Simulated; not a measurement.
# One crystal, many levels of theory: AlAs (F-43m)

Which level of theory is worth its cost for the gap of AlAs (F-43m)?

Method: density functionals, hybrids and G0W0, plane waves, PAW.

**What was measured.**

- Gap 3.018 eV: lowest direct gap at Gamma; earlier measurement quoted from literature, technique not stated; 300 K; bulk crystal (pure AlAs, literature value used as model input) (quoted in “Simultaneous Measurement of Mid-Infrared Refractive Indices in Thin-Film Heterostructures: Methodology and Results for GaAs/AlGaAs”, 2023, arxiv:2301.08293).

Most raw output is cut from this account.

In doubt: masses and optical values from hybrid runs of this build are listed as unsure (step 9), which bears on the screening that GW takes from such a start.

## (1) The structure

Symmetry: F-43m, No. 216, cubic system. Conventional cell: a = 5.661 Å, b = 5.661 Å, c = 5.661 Å, α = 90.00°, β = 90.00°, γ = 90.00°. Al has 4 As at 2.45 Å nearest. Nearest to As lie 4 Al at 2.45 Å. Farther neighbours are not listed.

As a file:

```cif
data_structure
_symmetry_space_group_name_H-M 'F-43m'
_symmetry_Int_Tables_number 216
_cell_length_a 5.6608
_cell_length_b 5.6608
_cell_length_c 5.6608
_cell_angle_alpha 90.000
_cell_angle_beta 90.000
_cell_angle_gamma 90.000
_cell_volume 181.40
loop_
_atom_site_label
_atom_site_type_symbol
_atom_site_symmetry_multiplicity
_atom_site_Wyckoff_symbol
_atom_site_fract_x
_atom_site_fract_y
_atom_site_fract_z
_atom_site_occupancy
Al1 Al 4 a 0.00000 0.00000 0.00000 1
As1 As 4 d 0.25000 0.25000 0.75000 1
```

The cell and positions come from the Crystallography Open Database and are kept as given unless a step says otherwise.

## (2) LDA on the 8×8×8 mesh

This step: DFT, LDA, plane waves, PAW; PAW set soft_1.

Input file input.yaml:

```yaml
crystal:
  lattice:
    - [0.0, 2.8304, 2.8304]
    - [2.8304, 0.0, 2.8304]
    - [2.8304, 2.8304, 0.0]
  atoms:
    - { symbol: Al, position: [0.0, 0.0, 0.0] }
    - { symbol: As, position: [0.25, 0.25, 0.25] }
kpoints:
  mp_grid: { grid: [8, 8, 8] }
  band_path:
    path:
      - [0.0, 0.0, 0.0]
      - [-0.5, -0.5, 0.0]
      - [-0.375, -0.375, 0.25]
      - [-0.375, 0.0, 0.375]
      - [0.0, 0.0, 0.5]
      - [-0.5, -0.25, 0.25]
    npoints: 1
hamiltonian:
  xc: lda
  pseudopotentials: { kind: paw, paw: { folder: soft_1 }, xc_functional: pbe }
scf:
  occupations: { method: fixed }
  n_extra_bands: 4
output:
  eigenvalues: true
  write_density: true
  write_potential: true
  elf: true
  volumetric_format: npy
```

On the command line:

```bash
dft run input.yaml --threads 3 --pin off --max-ram 92160MiB --backend cuda --events-out ev --progress --plain --runs-dir out --devices 1 --max-vram 13GiB
```

It took 7.6 s on 1 × NVIDIA H100 80GB HBM3 (shared by 6 runs) with 3 threads of AMD EPYC 7R13 (Zen 3), shared host; peak memory 0.88 GiB.

Numbers from this step:

| Item | Value |
| --- | --- |
| gap | 1.352 eV |
| valence top at | Γ |
| conduction bottom at | X |
| least direct gap | 1.850 eV |

The gap is indirect, with the least direct gap 0.50 eV higher.

## (3) PBE on the 8×8×8 mesh

This step: DFT, PBE, plane waves, PAW; PAW set soft_1.

input.yaml, the sections that differ from step 2:

```yaml
kpoints:
  mp_grid: { grid: [8, 8, 8] }
  band_path:
    path:
      - [[0.0, 0.0, 0.0], [-0.5, -0.5, 0.0], [-0.375, -0.375, 0.25]]
      - [[-0.375, 0.0, 0.375], [0.0, 0.0, 0.0], [0.0, 0.0, 0.5], [-0.5, -0.25, 0.25], [-0.5, -0.5, 0.0]]
    npoints: 10
hamiltonian:
  xc: pbe
  pseudopotentials: { kind: paw, paw: { folder: soft_1 } }
scf:
  occupations: { method: fermi_dirac, width: 0.02 }
  n_extra_bands: 4
# crystal, output: as in step 2
```

Elapsed: 9.4 s, on 1 × NVIDIA H100 80GB HBM3 (shared by 6 runs) with 3 threads; peak memory 0.9 GiB.

Numbers from this step:

| Quantity | Value |
| --- | --- |
| filled bands | 9 |
| gap | 1.445 eV |
| valence top at | Γ |
| conduction bottom at | X |
| least direct gap | 2.056 eV |

The gap stands +0.09 eV against LDA.

## (4) PBE+SOC on the 8×8×8 mesh

Spin-orbit coupling can split or shift the edges; a non-collinear run measures by how much.

This step: DFT, PBE with spin-orbit coupling, plane waves, PAW; PAW set soft_1.

Input file input.yaml:

```yaml
crystal:
  lattice:
    - [0.0, 2.8304, 2.8304]
    - [2.8304, 0.0, 2.8304]
    - [2.8304, 2.8304, 0.0]
  atoms:
    - { symbol: Al, position: [0.0, 0.0, 0.0] }
    - { symbol: As, position: [0.25, 0.25, 0.25] }
kpoints:
  mp_grid: { grid: [8, 8, 8] }
  band_path:
    path:
      - [0.0, 0.0, 0.0]
      - [-0.5, -0.5, 0.0]
      - [-0.375, -0.375, 0.25]
      - [-0.375, 0.0, 0.375]
      - [0.0, 0.0, 0.5]
      - [-0.5, -0.25, 0.25]
    npoints: 1
hamiltonian:
  xc: pbe
  pseudopotentials: { kind: paw_fr, paw: { folder: soft_1 } }
scf:
  occupations: { method: fixed }
  n_extra_bands: 8
magnetization:
  noncollinear: true
  spin_orbit: true
output:
  eigenvalues: true
```

The job ended after 8.2 s (1 × NVIDIA H100 80GB HBM3 (shared by 6 runs) with 3 threads; peak memory 0.96 GiB).

Numbers from this step:

* gap: 1.348 eV
* valence top at: Γ
* conduction bottom at: X
* least direct gap: 1.960 eV

The gap stands −0.10 eV against PBE.

## (5) HSE06 on the 4×4×4 mesh

The screened hybrid is the usual rung above semilocal functionals: a quarter of exact exchange, cut off beyond a few ångström.

This step: DFT, HSE06, plane waves, PAW; PAW set soft_1.

Changes to input.yaml since step 4:

```diff
@@ -9,3 +9,3 @@
 kpoints:
-  mp_grid: { grid: [8, 8, 8] }
+  mp_grid: { grid: [4, 4, 4] }
   band_path:
@@ -20,11 +20,12 @@
 hamiltonian:
-  xc: pbe
-  pseudopotentials: { kind: paw_fr, paw: { folder: soft_1 } }
+  xc: hse06
+  pseudopotentials: { kind: paw, paw: { folder: soft_1 } }
 scf:
   occupations: { method: fixed }
-  n_extra_bands: 8
-magnetization:
-  noncollinear: true
-  spin_orbit: true
+  n_extra_bands: 4
 output:
   eigenvalues: true
+  write_density: true
+  write_potential: true
+  elf: true
+  volumetric_format: npy
```

Run time: 9.5 s. Hardware: 1 × NVIDIA H100 80GB HBM3 (shared by 6 runs) with 3 threads; peak memory 1 GiB; 13 s of CPU time.

This step gave:

- gap: 2.091 eV
- valence top at: Γ
- conduction bottom at: X
- least direct gap: 2.990 eV

The gap stands +0.74 eV against LDA.

## (6) PBE0 on the 4×4×4 mesh

PBE0 differs from HSE06 by long-range exchange, so the pair shows what that tail is worth.

This step: DFT, PBE0, plane waves, PAW; PAW set soft_1.

Changes to input.yaml since step 5:

```diff
@@ -20,3 +20,3 @@
 hamiltonian:
-  xc: hse06
+  xc: pbe0
   pseudopotentials: { kind: paw, paw: { folder: soft_1 } }
```

Wall time 9 s (1 × NVIDIA H100 80GB HBM3 (shared by 6 runs) with 3 threads); peak memory 1 GiB; 9.7 s of CPU time.

Numbers from this step:

| Quantity | Value |
| --- | --- |
| gap | 2.770 eV |
| valence top at | Γ |
| conduction bottom at | X |
| least direct gap | 3.664 eV |

The gap stands +1.42 eV against LDA.

## (7) DDH-PBE0 on the 4×4×4 mesh

Here the share of exact exchange is set once to one over ε∞ of the semilocal ground state, the screening that GW applies at long range.

This step: DFT, dielectric-dependent PBE0 (fraction 1/eps_inf of PBE), plane waves, PAW; PAW set soft_1.

input.yaml, the sections that differ from step 6:

```yaml
crystal:
  lattice:
    - [0.0, 2.8304, 2.8304]
    - [2.8304, 0.0, 2.8304]
    - [2.8304, 2.8304, 0.0]
  atoms:
    - { symbol: Al, position: [0.0, 0.0, 0.0] }
    - { symbol: As, position: [0.25, 0.25, 0.25] }
  host: atoms
hamiltonian:
  xc:
    exchange: pbe
    correlation: pbe
    exx: { coeff: inverse_dielectric }
  pseudopotentials: { kind: paw, paw: { folder: soft_1 } }
output:
  eigenvalues: true
# kpoints, scf: as in step 6
```

It took 20 s on 1 × NVIDIA H100 80GB HBM3 (shared by 6 runs) with 3 threads; peak memory 1.1 GiB.

This step gave:

```yaml
gap: 1.994 eV
valence_top_at: Γ
conduction_bottom_at: X
least_direct_gap: 2.731 eV
exact_exchange_fraction: 0.1078
```

The gap stands +0.64 eV against LDA; the share of exchange is 0.108, one over an ε∞ of 9.3.

## (8) G0W0@PBE, 6×6×6 mesh, 291 empty bands, screening to 200 eV, PAW set soft_1 files

Now the one-shot GW correction: screening in the RPA, then the self-energy of the levels asked for. This step takes PAW set soft_1 files.

This step: G0W0 on PBE, plane waves, PAW; PAW set soft_1.

Input file input.yaml:

```yaml
crystal:
  lattice:
    - [0.0, 2.8304, 2.8304]
    - [2.8304, 0.0, 2.8304]
    - [2.8304, 2.8304, 0.0]
  atoms:
    - { symbol: Al, position: [0.0, 0.0, 0.0] }
    - { symbol: As, position: [0.25, 0.25, 0.25] }
kpoints:
  mp_grid: { grid: [6, 6, 6] }
hamiltonian:
  xc: pbe
  pseudopotentials: { kind: paw, paw: { folder: soft_1 } }
scf:
  occupations: { method: fixed }
gw:
  n_empty_bands: 291
  ecut_chi: 200.0
  qp_bands: [v2, c2]
  qp_kpoints: band_edges
  screening: { model: contour_deformation }
```

The job ended after 33 s (1 × NVIDIA H100 80GB HBM3 (shared by 6 runs) with 3 threads; peak memory 1.4 GiB; 49 s of CPU time).

Numbers from this step:

- bands summed: 300
- RPA ε∞ on this mesh (eigenvalues): 10.13, 10.13, 10.13
- plane waves in the screening matrix: 283
- G0W0 gap on the mesh: 2.162 eV
- k of the valence top: 0, 0, 0
- k of the conduction bottom: 0, -0.5, -0.5
- starting gap on the mesh: 1.442 eV
- least direct G0W0 gap on the computed points: 3.040 eV

The gap on the mesh goes from 1.44 eV to 2.16 eV, a correction of +0.72 eV. Between the two edge states, bare exchange in place of the xc potential would open the gap by 5.43 eV, and correlation takes back 4.71 eV.

## (9) G0W0@HSE06, 6×6×6 mesh, 135 empty bands, screening to 120 eV, PAW set soft_1 files

One-shot GW remembers its start. Another functional's orbitals and levels show by how much. Bands and cutoff are not those of the step before, so part of the change comes from them.

This step: G0W0 on HSE06, plane waves, PAW; PAW set soft_1.

Changes to input.yaml since step 8:

```diff
@@ -11,3 +11,3 @@
 hamiltonian:
-  xc: pbe
+  xc: hse06
   pseudopotentials: { kind: paw, paw: { folder: soft_1 } }
@@ -16,4 +16,4 @@
 gw:
-  n_empty_bands: 291
-  ecut_chi: 200.0
+  n_empty_bands: 135
+  ecut_chi: 120
   qp_bands: [v2, c2]
```

Elapsed: 36 s, on 1 × NVIDIA H100 80GB HBM3 (shared by 6 runs) with 3 threads; peak memory 1.3 GiB.

This step gave:

| Quantity | Value |
| --- | --- |
| bands summed | 144 |
| RPA ε∞ on this mesh (eigenvalues) | 7.545, 7.545, 7.545 |
| plane waves in the screening matrix | 137 |
| G0W0 gap on the mesh | 2.374 eV |
| k of the valence top | 0, 0, 0 |
| k of the conduction bottom | 0, -0.5, -0.5 |
| starting gap on the mesh | 2.080 eV |
| least direct G0W0 gap on the computed points | 3.458 eV |

Against the run with 6×6×6 mesh, 291 empty bands, screening to 200 eV, PAW set soft_1 files on PBE, the gap moves by +0.21 eV, while the start moved by +0.64 eV.

## (10) All levels together

Times are wall times on 1 × NVIDIA H100 80GB HBM3 (shared by 6 runs) with 3 threads of AMD EPYC 7R13 (Zen 3), shared host, good to a factor of about two. G0W0 rows are gaps on the mesh, lowered by the amount that the mesh misses the start's edges, a rough step that assumes the same correction there, and left as they are where G0W0 moved an edge. Each GW time includes its own self-consistent start, and the row with a band path holds that path's cost.

```tsv
level	mesh	empty bands, cutoff	gap (eV)	least direct gap (eV)	time
LDA	8×8×8	-	1.35	1.85	7.6 s
PBE	8×8×8	-	1.45	2.06	9.4 s
PBE+SOC	8×8×8	-	1.35	1.96	8.2 s
HSE06	4×4×4	-	2.09	2.99	9.5 s
PBE0	4×4×4	-	2.77	3.66	9 s
DDH-PBE0	4×4×4	-	1.99	2.73	20 s
G0W0@PBE	6×6×6	291, 200 eV	2.16	-	33 s
G0W0@HSE06	6×6×6	135, 120 eV	2.37	-	36 s
```

## (11) Summary of results

```
LDA              : 1.35 eV
PBE              : 1.45 eV
PBE+SOC          : 1.35 eV
HSE06            : 2.09 eV
PBE0             : 2.77 eV
DDH-PBE0         : 1.99 eV
G0W0@PBE         : 2.16 eV (300 bands)
G0W0@HSE06       : 2.37 eV (144 bands)
how G0W0 is read : gap on the mesh, lowered by the amount that the mesh misses the start's edges, a rough step that assumes the same correction there
known limits     : not at the basis limit; no spin-orbit coupling
```

In words: The lowest rung within 0.25 eV of G0W0@PBE is HSE06 (2.09 eV). Of the functionals, HSE06 lies nearest G0W0@PBE (−0.07 eV), at 0.29 times its time. The G0W0 values span 0.21 eV over their starting points, which themselves span 0.64 eV; the highest and lowest are at different counts of bands, so the spread is not like for like. The dielectric-dependent hybrid takes 0.11 of exact exchange, less than PBE0's quarter, as one over ε∞ = 9.3. PBE0 lies 0.68 eV above HSE06, from the long-range exchange that HSE06 screens away. Spin-orbit coupling changes the PBE gap by −0.10 eV; only rows marked SOC hold it. The G0W0 rows differ in bands and cutoff, so their differences hold a basis part of either sign. Against experiment, by G0W0@PBE: the direct gap of 3.04 eV lies +0.02 eV from the measured 3.018 eV (direct, 300 K, quoted 2023). An exciton line or allowed optical edge lies below the quasiparticle gap by the binding energy; a forbidden edge can push the onset above it. The calculation has static nuclei and no excitons; a measured gap holds zero-point and thermal motion, which mostly lowers it. Bands and cutoff are finite, so the gap is not at the basis limit. The miss can reach some tenths of an eV and take either sign; the mesh is an error of its own.

[Paths, hosts, dates, memory and timing lines, banners, echoed tables and standing remarks are left out of the program output.]

[Logs are printed without paths, hosts, clocks, repeated set-up lines and the standing remarks that a program may print on its own settings, such as how far it seeks lower states.]

[Runs of the session that timed out or met a known fault of the program may be left out.]

[Cells called generated may have been cut or substituted from an entry of the Crystallography Open Database or the Materials Project.]

[Hosts, paths, dates, database ids (printed as entryN), source tags and the programs' standing remarks are cut or masked in the printed files.]
